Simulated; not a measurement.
# Mg_i (6-fold void) in MgS (F-43m), charge 0

How does the lattice of MgS (F-43m) respond to Mg_i (6-fold void) at charge 0, and which states lie at the filling edge? The model is a cell of 54 host atoms with 1 Mg put in.

Calculated with an electronic-structure code; plane-wave PAW DFT, r2SCAN; relaxation and single points of a defect supercell.

**1. The structure**

The cell holds 55 atoms: 28 Mg and 27 S. Its edges and angles: a = 12.014 Å, b = 12.014 Å, c = 12.014 Å, α = 60.0°, β = 60.0°, γ = 60.0°. It derives from MgS (space group F-43m). Nearest the centre at fractional (0.708, 0.208, 0.208): Mg55 at 0.00 Å, S38 at 2.35 Å, Mg39 at 2.35 Å, Mg43 at 2.35 Å, S44 at 2.35 Å, S40 at 2.35 Å, Mg45 at 2.35 Å, S26 at 3.68 Å.

Structure file:

```xyz
55
Lattice="0.0000 8.4952 8.4952 8.4952 0.0000 8.4952 8.4952 8.4952 0.0000" Properties=species:S:1:pos:R:3 pbc="T T T"
Mg    0.0000    0.0000    0.0000
S     1.4159    1.4159    1.4159
Mg    2.8317    2.8317    0.0000
S     4.2476    4.2476    1.4159
Mg    5.6634    5.6634    0.0000
S     7.0793    7.0793    1.4159
Mg    2.8317    0.0000    2.8317
S     4.2476    1.4159    4.2476
Mg    5.6634    2.8317    2.8317
S     7.0793    4.2476    4.2476
Mg    8.4952    5.6634    2.8317
S     9.9110    7.0793    4.2476
Mg    5.6634    0.0000    5.6634
S     7.0793    1.4159    7.0793
Mg    8.4952    2.8317    5.6634
S     9.9110    4.2476    7.0793
Mg   11.3269    5.6634    5.6634
S    12.7427    7.0793    7.0793
Mg    0.0000    2.8317    2.8317
S     1.4159    4.2476    4.2476
Mg    2.8317    5.6634    2.8317
S     4.2476    7.0793    4.2476
Mg    5.6634    8.4952    2.8317
S     7.0793    9.9110    4.2476
Mg    2.8317    2.8317    5.6634
S     4.2476    4.2476    7.0793
Mg    5.6634    5.6634    5.6634
S     7.0793    7.0793    7.0793
Mg    8.4952    8.4952    5.6634
S     9.9110    9.9110    7.0793
Mg    5.6634    2.8317    8.4952
S     7.0793    4.2476    9.9110
Mg    8.4952    5.6634    8.4952
S     9.9110    7.0793    9.9110
Mg   11.3269    8.4952    8.4952
S    12.7427    9.9110    9.9110
Mg    0.0000    5.6634    5.6634
S     1.4159    7.0793    7.0793
Mg    2.8317    8.4952    5.6634
S     4.2476    9.9110    7.0793
Mg    5.6634   11.3269    5.6634
S     7.0793   12.7427    7.0793
Mg    2.8317    5.6634    8.4952
S     4.2476    7.0793    9.9110
Mg    5.6634    8.4952    8.4952
S     7.0793    9.9110    9.9110
Mg    8.4952   11.3269    8.4952
S     9.9110   12.7427    9.9110
Mg    5.6634    5.6634   11.3269
S     7.0793    7.0793   12.7427
Mg    8.4952    8.4952   11.3269
S     9.9110    9.9110   12.7427
Mg   11.3269   11.3269   11.3269
S    12.7427   12.7427   12.7427
Mg    3.5396    7.7872    7.7872
```

Screening for the image-charge correction: ε∞ = 4.14, ε0 = 6.73, computed on the host (DFPT, PBEsol, on the r2SCAN cell), and a cell off the functional's own equilibrium shifts the ionic part.

The cell's shortest repeat is 12.0 Å.

**2. Geometry, r2SCAN**

Each atom starts 0.05 Å or so off its site in a random direction: a symmetric start keeps its symmetry, and would miss off-centre moves and Jahn–Teller distortions. Forces are taken at one point at (¼, ¼, ¼).

q0.relax/input.yaml reads:

```yaml
crystal:
  lattice:
    - [0.0, 2.83172021, 2.83172021]
    - [2.83172021, 0.0, 2.83172021]
    - [2.83172021, 2.83172021, 0.0]
  atoms:
    - { symbol: Mg, position: [0.0, 0.0, 0.0] }
    - { symbol: S, position: [0.25, 0.25, 0.25] }
  supercell: [3, 3, 3]
  defects:
    - { interstitial: { symbol: Mg, position: [0.708333, 0.208333, 0.208333] } }
basis:
  ecutwfc: 500
  xc_grid: 2
hamiltonian:
  xc: r2scan
  pseudopotentials: { kind: paw, paw: { folder: soft_1 } }
kpoints:
  mp_grid: { grid: [1, 1, 1], shift: [0.25, 0.25, 0.25] }
scf:
  occupations: { method: fixed }
  max_iter: 100
output:
  forces: true
  charged_corrections: { epsilon: 4.14, static_epsilon: 6.73 }
relax:
  f_tol: 0.02
  max_steps: 80
  random_displacement: { amplitude: 0.05, seed: 7563 }
checkpoint:
  write: "../q0.relax.run"
  compress: false
  write_wavefunctions: true
  write_every: 100000
```

On the command line:

```console
> dft run input.yaml --threads 4 --pin off --max-ram 15073MiB --backend cpu --events-out ev --progress --plain --runs-dir out
```

Numbers of over 12 decimals in the logs are rounded to 6 here.

What it wrote:

```text
[... repeated set-up lines and file paths are left out, and long positions are rounded to six places ...]
Engine: dft, aarch64-unknown-linux-gnu
Pseudopotentials: kind: paw
Pseudopotential: Mg, paw, valence charge 10, recommended cutoff 500 eV (meta_gga), soft_1/Mg.paw
Pseudopotential: S, paw, valence charge 6, recommended cutoff 500 eV (meta_gga), soft_1/S.paw
Functional definition: r2SCAN
  parameter k0 = 0.174
  parameter k1 = 0.065
  parameter a1 = 4.9479
  exchange = r2scan_x(k0 = k0, k1 = k1, a1 = a1)
  correlation = r2scan_c
Crystal: 55 atoms, lattice volume = 1226.153 Å³
Basis set: ecut = 500 eV, 30923 PW (Γ), exchange–correlation on 180×180×180 points (8 copies of the dense FFT grid, shifted against one another)
Bands: 276, of which v1, the nominal top of the filled ones, is band 221 counted from 1 (220 counted from 0)
Symmetry: 1 space group operations
k-points: 1
Non-local potential: Mg, projectors of the file, l = 0: 3, l = 1: 2, l = 2: 1
Non-local potential: S, projectors of the file, l = 0: 2, l = 1: 2, l = 2: 1
PAW form: soft (Blöchl's): semilocal exchange-correlation on the pseudo side does not see the compensation charge
PAW frozen core: Mg, regenerated for the run's functional (the file was generated under x = pbe(κ = 0.804, μ = 0.219515), c = pbe(β = 0.066725))
PAW frozen core: S, regenerated for the run's functional (the file was generated under x = pbe(κ = 0.804, μ = 0.219515), c = pbe(β = 0.066725))
PAW one-centre angular grid: Mg, 302 points (default); XC on 224 Gauss nodes
PAW one-centre angular grid: S, 302 points (default); XC on 160 Gauss nodes
Initial density: superposition of atomic densities (chi_scale 0.1, normalization cell, long waves kept (reshape's long-wave potential 0.17 eV rms))
Initial wavefunctions: pseudopotential atomic-orbital guess
Functional: x = r2scan, c = r2scan; τ floored in thin density (d = 2e-4 eV/Å³)
SCF iter   1: F=—  HF=-78476.101568 eV  |F-HF|=—  |Δ(HF+E_count)|=         —  Δρ=4.10e-2  dr2=2.29e1  dr2_τ=4.36e-1  ethr=3.10e-3  ⟨swp⟩=6.0  Hψ=912  notcnv=0  defer=52
preconditioner: auto → Resta (q_TF=auto, 2.302 Å⁻¹)  ε∞=3.1  [insulator: Δε(μ)=1.281 eV  Ē_g=10.639 eV  n_scr=258 (ndim 8)  ℏωp=15.6 eV  f_vac=0.000  ε∞_Penn≈3.1]
SCF iter   2: F=—  HF=-78475.239659 eV  |F-HF|=—  |Δ(HF+E_count)|=   8.62e-1  Δρ=2.07e-2  dr2=5.62e0  dr2_τ=1.03e-1  ethr=3.10e-3  ⟨swp⟩=3.0  Hψ=494  notcnv=0  defer=51
SCF iter   3: F=—  HF=-78476.972734 eV  |F-HF|=—  |Δ(HF+E_count)|=    1.73e0  Δρ=4.80e-3  dr2=3.51e-1  dr2_τ=7.32e-3  ethr=1.27e-3  ⟨swp⟩=3.0  Hψ=383  notcnv=0  defer=53
SCF iter   4: F=—  HF=-78477.104719 eV  |F-HF|=—  |Δ(HF+E_count)|=   1.32e-1  Δρ=9.27e-4  dr2=1.16e-2  dr2_τ=6.26e-4  ethr=7.93e-5  ⟨swp⟩=3.0  Hψ=338  notcnv=0  defer=53
SCF iter   5: F=—  HF=-78477.108260 eV  |F-HF|=—  |Δ(HF+E_count)|=   3.54e-3  Δρ=3.68e-4  dr2=1.97e-3  dr2_τ=5.22e-5  ethr=2.62e-6  ⟨swp⟩=2.0  Hψ=430  notcnv=0  defer=53
SCF iter   6: F=—  HF=-78477.108728 eV  |F-HF|=—  |Δ(HF+E_count)|=   4.68e-4  Δρ=9.60e-5  dr2=1.51e-4  dr2_τ=5.70e-6  ethr=4.46e-7  ⟨swp⟩=2.0  Hψ=488  notcnv=0  defer=53
SCF iter   7: F=—  HF=-78477.108772 eV  |F-HF|=—  |Δ(HF+E_count)|=   4.38e-5  Δρ=3.24e-5  dr2=5.18e-5  dr2_τ=1.11e-6  ethr=3.42e-8  ⟨swp⟩=3.0  Hψ=429  notcnv=0  defer=53
SCF iter   8: F=-78477.108766 eV  HF=-78477.108766 eV  |F-HF|=4.26e-7  |Δ(HF+E_count)|=   5.51e-6  Δρ=8.94e-6  dr2=1.05e-6  dr2_τ=3.01e-8  ethr=2.26e-9  ⟨swp⟩=3.0  Hψ=968  notcnv=0
SCF 1 converged in 8 iterations: F = -78477.108766 eV  dr2 = 1.05e-6
  greatest PAW one-centre occupation: 1.000 electrons in one spin orbital (limit 2), on the Mg atom at site 54 (counted from 0), in its partial waves of l = 0
relax step   1: F+E_penalty+E_count = -78477.10876645 eV  Δ(F+E_penalty+E_count) = +0.000e0 eV  max|allowed force component| = 3.438e0 eV/Å  Δτ_max = 0.0000 Å  (8 SCF iters, dr2 threshold 1.00e-5 eV, accepted)
[... the SCF cycles and remarks between the steps are left out from here to the last step ...]
relax step   2: F+E_penalty+E_count = -78478.95790827 eV  Δ(F+E_penalty+E_count) = -1.849e0 eV  max|allowed force component| = 1.642e0 eV/Å  Δτ_max = 0.1734 Å  (6 SCF iters, dr2 threshold 1.00e-4 eV, accepted)
relax step   3: F+E_penalty+E_count = -78479.57372441 eV  Δ(F+E_penalty+E_count) = -6.158e-1 eV  max|allowed force component| = 3.452e-1 eV/Å  Δτ_max = 0.1974 Å  (6 SCF iters, dr2 threshold 1.00e-4 eV, accepted)
relax step   4: F+E_penalty+E_count = -78479.69720305 eV  Δ(F+E_penalty+E_count) = -1.235e-1 eV  max|allowed force component| = 1.943e-1 eV/Å  Δτ_max = 0.1965 Å  (5 SCF iters, dr2 threshold 7.45e-6 eV, accepted)
relax step   5: F+E_penalty+E_count = -78479.73421008 eV  Δ(F+E_penalty+E_count) = -3.701e-2 eV  max|allowed force component| = 2.880e-1 eV/Å  Δτ_max = 0.2000 Å  (6 SCF iters, dr2 threshold 2.36e-6 eV, accepted)
relax step   6: F+E_penalty+E_count = -78479.79212526 eV  Δ(F+E_penalty+E_count) = -5.792e-2 eV  max|allowed force component| = 2.917e-1 eV/Å  Δτ_max = 0.1981 Å  (6 SCF iters, dr2 threshold 2.63e-5 eV, accepted)
relax step   7: F+E_penalty+E_count = -78479.86495551 eV  Δ(F+E_penalty+E_count) = -7.283e-2 eV  max|allowed force component| = 1.913e-1 eV/Å  Δτ_max = 0.1969 Å  (5 SCF iters, dr2 threshold 8.51e-5 eV, accepted)
relax step   8: F+E_penalty+E_count = -78479.93783675 eV  Δ(F+E_penalty+E_count) = -7.288e-2 eV  max|allowed force component| = 1.227e-1 eV/Å  Δτ_max = 0.1955 Å  (5 SCF iters, dr2 threshold 1.57e-5 eV, accepted)
relax step   9: F+E_penalty+E_count = -78479.97229647 eV  Δ(F+E_penalty+E_count) = -3.446e-2 eV  max|allowed force component| = 1.276e-1 eV/Å  Δτ_max = 0.1951 Å  (6 SCF iters, dr2 threshold 6.20e-6 eV, accepted)
relax step  10: F+E_penalty+E_count = -78479.98440932 eV  Δ(F+E_penalty+E_count) = -1.211e-2 eV  max|allowed force component| = 7.607e-2 eV/Å  Δτ_max = 0.0567 Å  (5 SCF iters, dr2 threshold 6.70e-6 eV, accepted)
relax step  11: F+E_penalty+E_count = -78479.99113688 eV  Δ(F+E_penalty+E_count) = -6.728e-3 eV  max|allowed force component| = 5.533e-2 eV/Å  Δτ_max = 0.0432 Å  (5 SCF iters, dr2 threshold 2.06e-6 eV, accepted)
relax step  12: F+E_penalty+E_count = -78479.99371049 eV  Δ(F+E_penalty+E_count) = -2.574e-3 eV  max|allowed force component| = 1.172e-2 eV/Å  Δτ_max = 0.0153 Å  (5 SCF iters, dr2 threshold 1.09e-6 eV, accepted)
iter 1 solved again at ethr=3.76e-11 eV; its pass at ethr=3.10e-3 eV (dr2=1.66e-7 eV) is discarded
SCF iter   1: F=—  HF=-78479.993710 eV  |F-HF|=—  |Δ(HF+E_count)|=         —  Δρ=2.97e-6  dr2=1.66e-7  dr2_τ=8.70e-9  ethr=3.76e-11  ⟨swp⟩=1.0  Hψ=673  notcnv=0  defer=51
SCF iter   2: F=-78479.993711 eV  HF=-78479.993710 eV  |F-HF|=3.69e-8  |Δ(HF+E_count)|=   5.47e-8  Δρ=1.81e-6  dr2=5.83e-8  dr2_τ=9.73e-10  ethr=2.26e-11  ⟨swp⟩=2.0  Hψ=807  notcnv=0
SCF 13 converged in 2 iterations: F = -78479.993711 eV  dr2 = 5.83e-8
relax step  13: F+E_penalty+E_count = -78479.99371053 eV  Δ(F+E_penalty+E_count) = -3.795e-8 eV  max|allowed force component| = 1.171e-2 eV/Å  Δτ_max = 0.0000 Å  (2 SCF iters, accepted)
NSCF: frozen V_eff on 1 k-points
the band table was solved once a step of the walk had ended and its energy, with any forces and stress, was formed, with the checks that follow a solve (1335 applications of the Hamiltonian). They found nothing against the state; [...]
iter 1 solved again at ethr=1.32e-11 eV; its pass at ethr=3.10e-3 eV (dr2=5.82e-8 eV) is discarded
SCF iter   1: F=—  HF=-78479.993710 eV  |F-HF|=—  |Δ(HF+E_count)|=         —  Δρ=1.81e-6  dr2=5.82e-8  dr2_τ=9.75e-10  ethr=1.32e-11  ⟨swp⟩=1.0  Hψ=768  notcnv=0
SCF iter   2: F=-78479.993711 eV  HF=-78479.993711 eV  |F-HF|=1.71e-8  |Δ(HF+E_count)|=   2.72e-8  Δρ=1.18e-6  dr2=2.60e-8  dr2_τ=3.40e-10  ethr=1.32e-11  ⟨swp⟩=3.0  Hψ=610  notcnv=0
SCF 14 converged in 2 iterations: F = -78479.993711 eV  dr2 = 2.60e-8
NSCF: frozen V_eff on 1 k-points
the band table was solved once a step of the walk had ended and its energy, with any forces and stress, was formed, with the checks that follow a solve (915 applications of the Hamiltonian). They found nothing against the state; [...]
SCF converged after 2 iterations
Free energy (F): -78479.993711 eV
Harris-Foulkes:  -78479.993711 eV  (|F-HF|=1.71e-8)
Internal energy: -78479.993711 eV  (E = F + TS)
E sigma→0 (E₀):  -78479.993711 eV
Fermi energy:    6.412859 eV
--- Per-component energies (eV) ---
  E_band       = -10779.236547
  E_kinetic    = 4853.455161
  E_local      = -55500.996635  (includes V_loc(G=0)·N_el)
  E_nonlocal   = 6387.966398
  E_hartree    = 19342.072394
  E_xc         = -3000.961829
  E_vxc        = -3457.866200  (∫ρ·V_xc dr)
  E_paw        = -25196.944972  (= ΣΔE_a)
  E_vpaw       = -1926.367815  (= ΣTr[D̂ρ^β])
  E_aug_tail   = -0.000575  (compensation charges beyond the density's cutoff)
  E_vtau       = 180.427141  (kinetic-family band-sum trace: ∫τ·v_τ [+ j·A + Jᵃ·Aᵃ] dr)
  E_ewald      = -25360.886126
  E_core_change = -3.697527  (= ΣΔE_core)
  E_smearing   = -0.000000  (= −TS)
  E_closure    = -0.000000  (closes the sum)
  Σ components = -78479.993711   (vs F -78479.993711, Δ=0.00e0)
--- Forces (eV/Å), atoms counted from 1 ---
  atom   1  Mg     0.00574321    -0.00940844    -0.00957837
  atom   2  S     -0.00756370     0.00971366     0.00846816
  [... 19 atoms left out ...]
  atom  22  S     -0.00118213    -0.00199660    -0.00789678
  [... 3 atoms left out ...]
  atom  26  S     -0.00121850    -0.00763342    -0.00220878
  [... 11 atoms left out ...]
  atom  38  S     -0.00718997     0.00173016     0.00069863
  atom  39  Mg    -0.00144424    -0.00249853    -0.00175887
  atom  40  S      0.00001113     0.00250774     0.00653042
  [... 2 atoms left out ...]
  atom  43  Mg    -0.00023181    -0.00057834    -0.00134192
  atom  44  S      0.00017237     0.00566586     0.00335295
  atom  45  Mg     0.00692843     0.00503493     0.00384564
  [... 9 atoms left out ...]
  atom  55  Mg    -0.00189047    -0.00221056    -0.00090204
  max |Σ_I F_I| component: 4.06e-3 eV/Å
--- Band table (eV) ---
  k-point 0: bands = ["-74.0717", "-73.8159", "-73.7641", "-73.7272", [... 268 left out ...] "11.1818", "11.2918", "11.3006", "11.3252"]
--- Relaxed structure (13 steps of the walk, 13 accepted, 0 SCFs on fresh bases) ---
  F+E_penalty+E_count = -78479.99371053 eV   max|allowed force component| = 1.171e-2 eV/Å
  atoms:
    - { symbol: Mg, position: [0.007528, -0.010467, -0.011116] }
    - { symbol: S, position: [0.060487, 0.091295, 0.090689] }
    [... 19 atoms left out ...]
    - { symbol: S, position: [0.404824, 0.075584, 0.426905] }
    [... 3 atoms left out ...]
    - { symbol: S, position: [0.404884, 0.427557, 0.074867] }
    [... 11 atoms left out ...]
    - { symbol: S, position: [0.760320, 0.075304, 0.074594] }
    - { symbol: Mg, position: [0.647451, 0.001743, 0.342428] }
    - { symbol: S, position: [0.760887, 0.071674, 0.424533] }
    [... 2 atoms left out ...]
    - { symbol: Mg, position: [0.647512, 0.343042, 0.001006] }
    - { symbol: S, position: [0.760888, 0.425140, 0.071039] }
    - { symbol: Mg, position: [0.643745, 0.341716, 0.341024] }
    [... 9 atoms left out ...]
    - { symbol: Mg, position: [0.796046, 0.179765, 0.179160] }
```

Elapsed: 5.4 min, on 4 threads of Arm Neoverse V1, shared host; peak memory 2.9 GiB.

Step by step:

| step | energy less that of the first step (eV) | largest force component (eV/Å) |
| --- | --- | --- |
| 1 | 0.0000 | 3.4380 |
| 2 | -1.8491 | 1.6418 |
| 3 | -2.4650 | 0.3452 |
| 4 | -2.5884 | 0.1943 |
| 5 | -2.6254 | 0.2880 |
| 6 | -2.6834 | 0.2917 |
| 7 | -2.7562 | 0.1913 |
| 8 | -2.8291 | 0.1227 |
| 9 | -2.8635 | 0.1276 |
| 10 | -2.8756 | 0.0761 |
| 11 | -2.8824 | 0.0553 |
| 12 | -2.8849 | 0.0117 |
| 13 | -2.8849 | 0.0117 |

The atoms that moved most (Å, from the sites as typed, ahead of the random displacement, the mean shift of all atoms taken out):

```
atom      dx      dy      dz  length
Mg27  -0.546   0.544   0.545   0.944
Mg55  -0.489   0.503   0.503   0.863
Mg45   0.138  -0.123  -0.123   0.222
  S2   0.132  -0.126  -0.126   0.221
 Mg3   0.023   0.191  -0.029   0.195
 Mg7   0.023  -0.029   0.191   0.194
Mg39   0.094  -0.080  -0.148   0.192
Mg43   0.092  -0.148  -0.080   0.192
```

The largest force component ends at 0.0117 eV/Å, within the tolerance of 0.02 eV/Å. The energy fell by 2.88 eV, counted from the randomly displaced start.

Neighbours of Mg55 at the end:

```csv
atom,distance (Å)
S38,2.448
S40,2.456
S44,2.456
S2,2.594
Mg45,2.753
Mg39,2.780
Mg43,2.781
Mg7,3.238
Mg3,3.238
Mg1,3.243
```

[end of part 1 of 2]

[Logs are printed without paths, hosts, clocks, repeated set-up lines and the standing remarks that a program may print on its own settings, such as how far it seeks lower states.]

[Hosts, paths, dates, database ids (printed as entryN), source tags and the programs' standing remarks are cut or masked in the printed files.]

[A defect's name tells the site on which it was built; relaxed atoms can leave that site.]

[For some hosts the program warned that the k-mesh of the response run may be too coarse for force constants and the static dielectric constant; such warnings are not shown here.]
